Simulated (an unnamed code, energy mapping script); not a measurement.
**EuO: energy mapping under PBE+U (6 eV)**

Aim: the exchange couplings of EuO from the energies of a few collinear orders, and the ordering temperature that they give.

Calculated with the unnamed code; PBE with U = 6 eV on Eu f, ortho-atomic projectors; plane waves, U on orthogonalised atomic orbitals unless named otherwise, collinear spin, no spin–orbit coupling.

**Measured values to reproduce.**

For EuO, rock salt (undoped EuO, earlier literature), “Growth of EuO single crystals at reduced temperatures” (2016, arxiv:1611.07465) quotes earlier work: ordering temperature (Curie temperature of pristine EuO) 69 K [literature value quoted for comparison].

Report form: the programs' logs are mostly left out.

## (1) The structure

Symmetry: Fm-3m, No. 225, cubic system. Conventional cell: a = 5.144 Å, b = 5.144 Å, c = 5.144 Å, α = 90.00°, β = 90.00°, γ = 90.00°. Eu has 6 O at 2.57 Å nearest. Nearest to O lie 6 Eu at 2.57 Å. Farther neighbours and most contacts between anions are not listed.

Coordinates:

```cif
data_structure
_symmetry_space_group_name_H-M 'Fm-3m'
_symmetry_Int_Tables_number 225
_cell_length_a 5.1439
_cell_length_b 5.1439
_cell_length_c 5.1439
_cell_angle_alpha 90.000
_cell_angle_beta 90.000
_cell_angle_gamma 90.000
_cell_volume 136.11
loop_
_atom_site_label
_atom_site_type_symbol
_atom_site_symmetry_multiplicity
_atom_site_Wyckoff_symbol
_atom_site_fract_x
_atom_site_fract_y
_atom_site_fract_z
_atom_site_occupancy
Eu1 Eu 4 a 0.00000 0.00000 0.00000 1
O1 O 4 b 0.50000 0.00000 0.00000 1
```

A Hubbard U penalises fractional filling of the shell. It raises the cost of virtual hops to the neighbours, so couplings that rest on such hops usually weaken.

## (2) A first run with parallel moments

One run in the crystal's own cell, under PBE with U = 5.4 eV on Eu f, ortho-atomic projectors, shows which elements keep a moment. Transition or f elements with 0.3 μB or more enter the spin model; moments induced on other atoms do not.

input.yaml reads:

```yaml
crystal:
  lattice:
    - [0.0, 2.57195, 2.57195]
    - [2.57195, 0.0, 2.57195]
    - [2.57195, 2.57195, 0.0]
  atoms:
    - { symbol: Eu, position: [0.0, 0.0, 0.0], spin: 7.0 }
    - { symbol: O, position: [0.5, 0.5, 0.5] }
magnetization:
  spin_polarized: true
kpoints:
  mp_grid: { grid: [9, 9, 9] }
hamiltonian:
  xc: pbe
  hubbard:
    sites: [{ species: Eu, l: f, u_eff: 5.4 }]
    projectors: ortho-atomic
scf:
  occupations: { method: fermi_dirac, width: 0.05 }
output:
  eigenvalues: true
```

The run is started by

```bash
dft run input.yaml --threads 4 --pin off --max-ram 8192MiB --backend cpu --events-out ev --progress --plain --runs-dir out
```

Wall time 3.3 s (4 threads of Arm Neoverse V1, shared host); peak memory 0.38 GiB.

Spin moment in the sphere by atom:

```csv
atom,spin moment in the sphere (μB)
Eu1,6.75
O2,-0.08
```

The run ends ferromagnetic; Eu carries the moments.

## (3) A run to fix the orbital filling

A corrected shell can settle in several orbital fillings. One parallel run, with an occupation width a fifth wider than the orders use, therefore is to supply the occupation matrices. All orders start from them.

input.yaml, the sections that differ from step 2:

```yaml
hamiltonian:
  xc: pbe
  hubbard:
    sites: [{ species: Eu, l: f, u_eff: 6.0 }]
    projectors: ortho-atomic
scf:
  occupations: { method: fermi_dirac, width: 0.06 }
# crystal, magnetization, kpoints, output: as in step 2
```

Run time: 3.2 s. Hardware: 4 threads; peak memory 0.38 GiB; 11 s of CPU time.

Read from the output:

* final state: ferromagnetic
* electrons in the corrected shells: 6.951 e
* largest moment: 6.762 μB

## (4) Order 1: parallel, cell A of 4 atoms

Each cell gets its own parallel run on the same mesh, so that most of the mesh error cancels in the differences.

input.yaml reads:

```yaml
crystal:
  lattice:
    - [0.0, -2.57195, -2.57195]
    - [-2.57195, 0.0, -2.57195]
    - [2.57195, 2.57195, -5.1439]
  atoms:
    - { symbol: Eu, position: [0.5, 0.5, 0.5], spin: 7.0 }
    - { symbol: Eu, position: [0.0, 0.0, 0.0], spin: 7.0 }
    - { symbol: O, position: [0.75, 0.75, 0.75] }
    - { symbol: O, position: [0.25, 0.25, 0.25] }
magnetization:
  spin_polarized: true
kpoints:
  mp_grid: { grid: [8, 8, 8] }
hamiltonian:
  xc: pbe
  hubbard:
    sites:
      - { species: Eu, l: f, u_eff: 6.0 }
      - { site: 0, l: f, u_eff: 6.0, starting_ns: [{ spin: up, occupation_matrix: eu1_major }, { spin: down, occupation_matrix: eu1_minor }] }
      - { site: 1, l: f, u_eff: 6.0, starting_ns: [{ spin: up, occupation_matrix: eu1_major }, { spin: down, occupation_matrix: eu1_minor }] }
    projectors: ortho-atomic
    occupation_matrices:
      eu1_major:
        matrix:
          - [0.989, 0.0, 0.0, 0.0, 0.0, 0.0, 0.0]
          - [0.0, 0.992, 0.0, 0.0, 0.0, 0.002, 0.0]
          - [0.0, 0.0, 0.992, 0.0, 0.0, 0.0, -0.002]
          - [0.0, 0.0, 0.0, 0.993, 0.0, 0.0, 0.0]
          - [0.0, 0.0, 0.0, 0.0, 0.987, 0.0, 0.0]
          - [0.0, 0.002, 0.0, 0.0, 0.0, 0.99, 0.0]
          - [0.0, 0.0, -0.002, 0.0, 0.0, 0.0, 0.99]
      eu1_minor:
        matrix:
          - [0.005, 0.0, 0.0, 0.0, 0.0, 0.0, 0.0]
          - [0.0, 0.003, 0.0, 0.0, 0.0, -0.001, 0.0]
          - [0.0, 0.0, 0.003, 0.0, 0.0, 0.0, 0.001]
          - [0.0, 0.0, 0.0, 0.002, 0.0, 0.0, 0.0]
          - [0.0, 0.0, 0.0, 0.0, 0.001, 0.0, 0.0]
          - [0.0, -0.001, 0.0, 0.0, 0.0, 0.003, 0.0]
          - [0.0, 0.0, 0.001, 0.0, 0.0, 0.0, 0.003]
scf:
  occupations: { method: fermi_dirac, width: 0.05 }
output:
  eigenvalues: true
  write_density: true
  write_potential: true
  elf: true
  volumetric_format: npy
```

The job ended after 24 s (4 threads; peak memory 0.87 GiB; 83 s of CPU time).

Spin moment in the sphere by atom:

```csv
atom,spin moment in the sphere (μB)
Eu1,6.76
Eu2,6.76
O3,-0.08
O4,-0.08
```

The run ends ferromagnetic.

Spin density in the ac plane at fractional y = 0.000, with atoms of Eu within 0.2 Å of it.

Values in e/Å³, 24 rows by 14 columns, each cell a mean:
```
12  9  3  1  0  0  0  0  0  0  0  0  2  7
 4  4  2  0  0  0  0  0  0  0  0  0  1  2
 1  1  1  0  0  0  0  0  0  0  0  0  0  0
 0  0  0  0  0  0  0  0  0  0  0  0  0  0
 0  0  0  0  0  0  0  0  0  0  0  0  0  0
 0  0  0  0  0  0  0  0  0  0  0  0  0  0
 0  0  0  0  0  0  0  0  0  0  0  0  0  0
 0  0  0  0  0  0  0  0  0  0  0  0  0  0
 0  0  0  0  0  0  0  0  0  0  0  0  0  0
 0  0  0  0  0  0  0  0  0  0  0  0  0  0
 0  0  0  0  0  0  0  0  0  0  0  0  0  0
 0  0  0  0  0  0  0  0  0  0  0  0  0  0
 0  0  0  0  0  0  0  0  0  0  0  0  0  0
 0  0  0  0  0  0  0  0  0  0  0  0  0  0
 0  0  0  0  0  0  0  0  0  0  0  0  0  0
 0  0  0  0  0  0  0  0  0  0  0  0  0  0
 0  0  0  0  0  0  0  0  0  0  0  0  0  0
 0  0  0  0  0  0  0  0  0  0  0  0  0  0
 0  0  0  0  0  0  0  0  0  0  0  0  0  0
 0  0  0  0  0  0  0  0  0  0  0  0  0  0
 0  0  0  0  0  0  0  0  0  0  0  0  0  0
 3  1  0  0  0  0  0  0  0  0  0  1  2  3
 9  5  1  0  0  0  0  0  0  0  0  1  4  9
16 10  3  0  0  0  0  0  0  0  0  1  5 12
```
Columns run along a (3.6 Å), rows up along c (6.3 Å). Atoms in or near the plane, at fractional coordinates: Eu at (0.00, 0.00).

ELF in the ac plane at fractional y = 0.000, with atoms of Eu within 0.2 Å of it. It is the smooth field of the valence electrons, not physical close to the nuclei.

Ten even steps from '_' (0.03) to '@' (0.78), each cell a mean:
```
..==@@@@**..______..==@@@@**
%%%%@@@@++..__....__::**@@@@
@@@@@@%%==....----..__::**@@
**##**==..__--**##**--....==
::--::..__..++%%@@%%##--..__
__________::**%%@@@@@@**--..
________..--**%%@@@@@@%%++::
..________::++**%%%%%%##++--
..________..::==++++++++==::
______________....::::::....
____________________________
____________________________
____________________________
__......::....______________
..::--======--::..__________
..--++##%%%%##**--..________
..--**%%@@@@@@##++::________
__::++%%@@@@@@%%++::________
..__..++%%@@@@%%==..__..::::
++::..::++####**::__..==****
@@##==....--++--....==##@@@@
@@@@%%==..__....__::**@@@@@@
==##@@##--________::##@@%%==
__==@@@@++..______::##@@%%..
```
Columns run along a (3.6 Å), rows up along c (6.3 Å). Atoms in or near the plane, at fractional coordinates: Eu at (0.00, 0.00).

## (5) Run 2 (compensated +−; cell A, 4 atoms)

This order reverses 6 of the 12 neighbours at 3.64 Å, 6 of the 6 neighbours at 5.14 Å and 12 of the 24 neighbours at 6.30 Å, counted for an average magnetic atom.

Changes to input.yaml since step 4:

```diff
@@ -7,3 +7,3 @@
     - { symbol: Eu, position: [0.5, 0.5, 0.5], spin: 7.0 }
-    - { symbol: Eu, position: [0.0, 0.0, 0.0], spin: 7.0 }
+    - { symbol: Eu, position: [0.0, 0.0, 0.0], spin: -7.0 }
     - { symbol: O, position: [0.75, 0.75, 0.75] }
@@ -20,3 +20,3 @@
       - { site: 0, l: f, u_eff: 6.0, starting_ns: [{ spin: up, occupation_matrix: eu1_major }, { spin: down, occupation_matrix: eu1_minor }] }
-      - { site: 1, l: f, u_eff: 6.0, starting_ns: [{ spin: up, occupation_matrix: eu1_major }, { spin: down, occupation_matrix: eu1_minor }] }
+      - { site: 1, l: f, u_eff: 6.0, starting_ns: [{ spin: up, occupation_matrix: eu1_minor }, { spin: down, occupation_matrix: eu1_major }] }
     projectors: ortho-atomic
```

Wall time 22 s (4 threads); peak memory 0.91 GiB; 87 s of CPU time.

Spin moment in the sphere by atom:

```csv
atom,spin moment in the sphere (μB)
Eu1,6.75
Eu2,-6.75
O3,0.00
O4,0.00
```

The run ends antiferromagnetic, 20.21 meV a magnetic atom above the parallel order of its cell.

Spin density in the ac plane at fractional y = 0.000, with atoms of Eu within 0.2 Å of it.

Values in e/Å³, 24 rows by 14 columns, each cell a mean:
```
-12  -9  -3  -1   0   0   0   0   0   0   0   0  -2  -7
 -4  -4  -2   0   0   0   0   0   0   0   0   0  -1  -2
 -1  -1  -1   0   0   0   0   0   0   0   0   0   0   0
  0   0   0   0   0   0   0   0   0   0   0   0   0   0
  0   0   0   0   0   0   0   0   0   0   0   0   0   0
  0   0   0   0   0   0   0   0   0   0   0   0   0   0
  0   0   0   0   0   0   0   0   0   0   0   0   0   0
  0   0   0   0   0   0   0   0   0   0   0   0   0   0
  0   0   0   0   0   0   0   0   0   0   0   0   0   0
  0   0   0   0   0   0   0   0   0   0   0   0   0   0
  0   0   0   0   0   0   0   0   0   0   0   0   0   0
  0   0   0   0   0   0   0   0   0   0   0   0   0   0
  0   0   0   0   0   0   0   0   0   0   0   0   0   0
  0   0   0   0   0   0   0   0   0   0   0   0   0   0
  0   0   0   0   0   0   0   0   0   0   0   0   0   0
  0   0   0   0   0   0   0   0   0   0   0   0   0   0
  0   0   0   0   0   0   0   0   0   0   0   0   0   0
  0   0   0   0   0   0   0   0   0   0   0   0   0   0
  0   0   0   0   0   0   0   0   0   0   0   0   0   0
  0   0   0   0   0   0   0   0   0   0   0   0   0   0
  0   0   0   0   0   0   0   0   0   0   0   0   0   0
 -3  -1   0   0   0   0   0   0   0   0   0  -1  -2  -3
 -9  -5  -1   0   0   0   0   0   0   0   0  -1  -4  -9
-16 -10  -3   0   0   0   0   0   0   0   0  -1  -5 -12
```
Columns run along a (3.6 Å), rows up along c (6.3 Å). Atoms in or near the plane, at fractional coordinates: Eu at (0.00, 0.00).

ELF in the ac plane at fractional y = 0.000, with atoms of Eu within 0.2 Å of it. It is the smooth field of the valence electrons, not physical close to the nuclei.

Ten even steps from '0' (0.03) to '9' (0.78), each cell a mean:
```
14996100014996
88995101102699
99984113320269
67641036763114
23210158987311
00000268999631
00001368999852
10000256888753
00000124555542
00000001122211
00000000000000
00000000000000
00000000000000
01112111000000
12344432100000
13578876310000
13689998520000
02589998520000
10158998410122
52125776201466
97411353114799
99841011026999
47973000027984
04995100027981
```
Columns run along a (3.6 Å), rows up along c (6.3 Å). Atoms in or near the plane, at fractional coordinates: Eu at (0.00, 0.00).

## (6) Parallel start in cell B (4 atoms)

The parallel order again, as the reference for this cell.

This run holds the same structure in another cell (c 6.300 → 5.144 Å, α 73.2 → 90.0°, β 73.2 → 90.0°, γ 60.0 → 90.0°).

Changes to input.yaml since step 5:

```diff
@@ -3,9 +3,9 @@
     - [0.0, -2.57195, -2.57195]
-    - [-2.57195, 0.0, -2.57195]
-    - [2.57195, 2.57195, -5.1439]
+    - [0.0, 2.57195, -2.57195]
+    - [5.1439, 0.0, 0.0]
   atoms:
     - { symbol: Eu, position: [0.5, 0.5, 0.5], spin: 7.0 }
-    - { symbol: Eu, position: [0.0, 0.0, 0.0], spin: -7.0 }
-    - { symbol: O, position: [0.75, 0.75, 0.75] }
-    - { symbol: O, position: [0.25, 0.25, 0.25] }
+    - { symbol: Eu, position: [0.0, 0.0, 0.0], spin: 7.0 }
+    - { symbol: O, position: [0.5, 0.5, 0.0] }
+    - { symbol: O, position: [0.0, 0.0, 0.5] }
 magnetization:
@@ -13,3 +13,3 @@
 kpoints:
-  mp_grid: { grid: [8, 8, 8] }
+  mp_grid: { grid: [7, 7, 5] }
 hamiltonian:
@@ -20,3 +20,3 @@
       - { site: 0, l: f, u_eff: 6.0, starting_ns: [{ spin: up, occupation_matrix: eu1_major }, { spin: down, occupation_matrix: eu1_minor }] }
-      - { site: 1, l: f, u_eff: 6.0, starting_ns: [{ spin: up, occupation_matrix: eu1_minor }, { spin: down, occupation_matrix: eu1_major }] }
+      - { site: 1, l: f, u_eff: 6.0, starting_ns: [{ spin: up, occupation_matrix: eu1_major }, { spin: down, occupation_matrix: eu1_minor }] }
     projectors: ortho-atomic
@@ -45,5 +45 @@
   eigenvalues: true
-  write_density: true
-  write_potential: true
-  elf: true
-  volumetric_format: npy
```

Run time: 7 s. Hardware: 4 threads; peak memory 0.51 GiB; 24 s of CPU time.

The run ends ferromagnetic. For each magnetic atom its energy differs from the parallel run of the first cell by 0.47 meV, an error that one common reference would have brought in.

## (7) Compensated +− start in cell B (4 atoms)

This order reverses 8 of the 12 neighbours at 3.64 Å, 0 of the 6 neighbours at 5.14 Å and 16 of the 24 neighbours at 6.30 Å, counted for an average magnetic atom.

Changes to input.yaml since step 6:

```diff
@@ -7,3 +7,3 @@
     - { symbol: Eu, position: [0.5, 0.5, 0.5], spin: 7.0 }
-    - { symbol: Eu, position: [0.0, 0.0, 0.0], spin: 7.0 }
+    - { symbol: Eu, position: [0.0, 0.0, 0.0], spin: -7.0 }
     - { symbol: O, position: [0.5, 0.5, 0.0] }
@@ -20,3 +20,3 @@
       - { site: 0, l: f, u_eff: 6.0, starting_ns: [{ spin: up, occupation_matrix: eu1_major }, { spin: down, occupation_matrix: eu1_minor }] }
-      - { site: 1, l: f, u_eff: 6.0, starting_ns: [{ spin: up, occupation_matrix: eu1_major }, { spin: down, occupation_matrix: eu1_minor }] }
+      - { site: 1, l: f, u_eff: 6.0, starting_ns: [{ spin: up, occupation_matrix: eu1_minor }, { spin: down, occupation_matrix: eu1_major }] }
     projectors: ortho-atomic
```

Elapsed: 6.5 s, on 4 threads; peak memory 0.53 GiB.

The run ends antiferromagnetic, 20.93 meV a magnetic atom above the parallel order of its cell.

## (8) Run 5 (parallel; cell C, 6 atoms)

A new cell needs its own zero of energy.

Changes to input.yaml since step 7:

```diff
@@ -2,10 +2,12 @@
   lattice:
-    - [0.0, -2.57195, -2.57195]
+    - [0.0, 2.57195, 2.57195]
     - [0.0, 2.57195, -2.57195]
-    - [5.1439, 0.0, 0.0]
+    - [-7.71585, -2.57195, 0.0]
   atoms:
-    - { symbol: Eu, position: [0.5, 0.5, 0.5], spin: 7.0 }
-    - { symbol: Eu, position: [0.0, 0.0, 0.0], spin: -7.0 }
+    - { symbol: Eu, position: [0.0, 0.0, 0.0], spin: 7.0 }
+    - { symbol: Eu, position: [0.333333333, 0.333333333, 0.666666667], spin: 7.0 }
+    - { symbol: Eu, position: [0.666666667, 0.666666667, 0.333333333], spin: 7.0 }
+    - { symbol: O, position: [0.833333333, 0.833333333, 0.666666667] }
+    - { symbol: O, position: [0.166666667, 0.166666667, 0.333333333] }
     - { symbol: O, position: [0.5, 0.5, 0.0] }
-    - { symbol: O, position: [0.0, 0.0, 0.5] }
 magnetization:
@@ -13,3 +15,3 @@
 kpoints:
-  mp_grid: { grid: [7, 7, 5] }
+  mp_grid: { grid: [7, 7, 7] }
 hamiltonian:
@@ -20,3 +22,4 @@
       - { site: 0, l: f, u_eff: 6.0, starting_ns: [{ spin: up, occupation_matrix: eu1_major }, { spin: down, occupation_matrix: eu1_minor }] }
-      - { site: 1, l: f, u_eff: 6.0, starting_ns: [{ spin: up, occupation_matrix: eu1_minor }, { spin: down, occupation_matrix: eu1_major }] }
+      - { site: 1, l: f, u_eff: 6.0, starting_ns: [{ spin: up, occupation_matrix: eu1_major }, { spin: down, occupation_matrix: eu1_minor }] }
+      - { site: 2, l: f, u_eff: 6.0, starting_ns: [{ spin: up, occupation_matrix: eu1_major }, { spin: down, occupation_matrix: eu1_minor }] }
     projectors: ortho-atomic
```

Wall time 22 s (4 threads); peak memory 0.88 GiB.

The run ends ferromagnetic. For each magnetic atom its energy differs from the parallel run of the first cell by 0.21 meV, an error that one common reference would have brought in.

## (9) Uncompensated ++− start in cell C (6 atoms)

This order reverses 5.33 of the 12 neighbours at 3.64 Å, 1.33 of the 6 neighbours at 5.14 Å and 16 of the 24 neighbours at 6.30 Å, counted for an average magnetic atom.

Changes to input.yaml since step 8:

```diff
@@ -8,3 +8,3 @@
     - { symbol: Eu, position: [0.333333333, 0.333333333, 0.666666667], spin: 7.0 }
-    - { symbol: Eu, position: [0.666666667, 0.666666667, 0.333333333], spin: 7.0 }
+    - { symbol: Eu, position: [0.666666667, 0.666666667, 0.333333333], spin: -7.0 }
     - { symbol: O, position: [0.833333333, 0.833333333, 0.666666667] }
@@ -23,3 +23,3 @@
       - { site: 1, l: f, u_eff: 6.0, starting_ns: [{ spin: up, occupation_matrix: eu1_major }, { spin: down, occupation_matrix: eu1_minor }] }
-      - { site: 2, l: f, u_eff: 6.0, starting_ns: [{ spin: up, occupation_matrix: eu1_major }, { spin: down, occupation_matrix: eu1_minor }] }
+      - { site: 2, l: f, u_eff: 6.0, starting_ns: [{ spin: up, occupation_matrix: eu1_minor }, { spin: down, occupation_matrix: eu1_major }] }
     projectors: ortho-atomic
```

It took 20 s on 4 threads; peak memory 0.9 GiB.

The run ends ferrimagnetic, 15.08 meV a magnetic atom above the parallel order of its cell.

## (10) Order 7: parallel, cell D of 6 atoms

This run holds the same structure in another cell (b 3.637 → 5.144 Å, c 8.133 → 6.300 Å, α 102.9 → 114.1°, β 102.9 → 106.8°).

Changes to input.yaml since step 9:

```diff
@@ -2,12 +2,12 @@
   lattice:
-    - [0.0, 2.57195, 2.57195]
-    - [0.0, 2.57195, -2.57195]
-    - [-7.71585, -2.57195, 0.0]
+    - [0.0, -2.57195, -2.57195]
+    - [-5.1439, 0.0, 0.0]
+    - [2.57195, 5.1439, -2.57195]
   atoms:
+    - { symbol: Eu, position: [0.666666667, 0.666666667, 0.333333333], spin: 7.0 }
+    - { symbol: Eu, position: [0.333333333, 0.333333333, 0.666666667], spin: 7.0 }
     - { symbol: Eu, position: [0.0, 0.0, 0.0], spin: 7.0 }
-    - { symbol: Eu, position: [0.333333333, 0.333333333, 0.666666667], spin: 7.0 }
-    - { symbol: Eu, position: [0.666666667, 0.666666667, 0.333333333], spin: -7.0 }
-    - { symbol: O, position: [0.833333333, 0.833333333, 0.666666667] }
-    - { symbol: O, position: [0.166666667, 0.166666667, 0.333333333] }
-    - { symbol: O, position: [0.5, 0.5, 0.0] }
+    - { symbol: O, position: [0.666666667, 0.166666667, 0.333333333] }
+    - { symbol: O, position: [0.333333333, 0.833333333, 0.666666667] }
+    - { symbol: O, position: [0.0, 0.5, 0.0] }
 magnetization:
@@ -15,3 +15,3 @@
 kpoints:
-  mp_grid: { grid: [7, 7, 7] }
+  mp_grid: { grid: [8, 8, 8] }
 hamiltonian:
@@ -23,3 +23,3 @@
       - { site: 1, l: f, u_eff: 6.0, starting_ns: [{ spin: up, occupation_matrix: eu1_major }, { spin: down, occupation_matrix: eu1_minor }] }
-      - { site: 2, l: f, u_eff: 6.0, starting_ns: [{ spin: up, occupation_matrix: eu1_minor }, { spin: down, occupation_matrix: eu1_major }] }
+      - { site: 2, l: f, u_eff: 6.0, starting_ns: [{ spin: up, occupation_matrix: eu1_major }, { spin: down, occupation_matrix: eu1_minor }] }
     projectors: ortho-atomic
```

Wall time 57 s (4 threads); peak memory 1.5 GiB; 3.4 min of CPU time.

The run ends ferromagnetic. For each magnetic atom its energy differs from the parallel run of the first cell by -0.06 meV, an error that one common reference would have brought in.

[end of part 1 of 2]

[Logs and program files are shortened in this print: banners, set-up blocks, solver, clock and traceback lines can be left out without a mark of their own.]

[Logs are printed without paths, hosts, clocks, repeated set-up lines and the standing remarks that a program may print on its own settings, such as how far it seeks lower states.]

[Hosts, paths, dates, database ids (printed as entryN), source tags and the programs' standing remarks are cut or masked in the printed files.]

[Where a cell is said to come from a database of computed structures, the database is the Materials Project.]
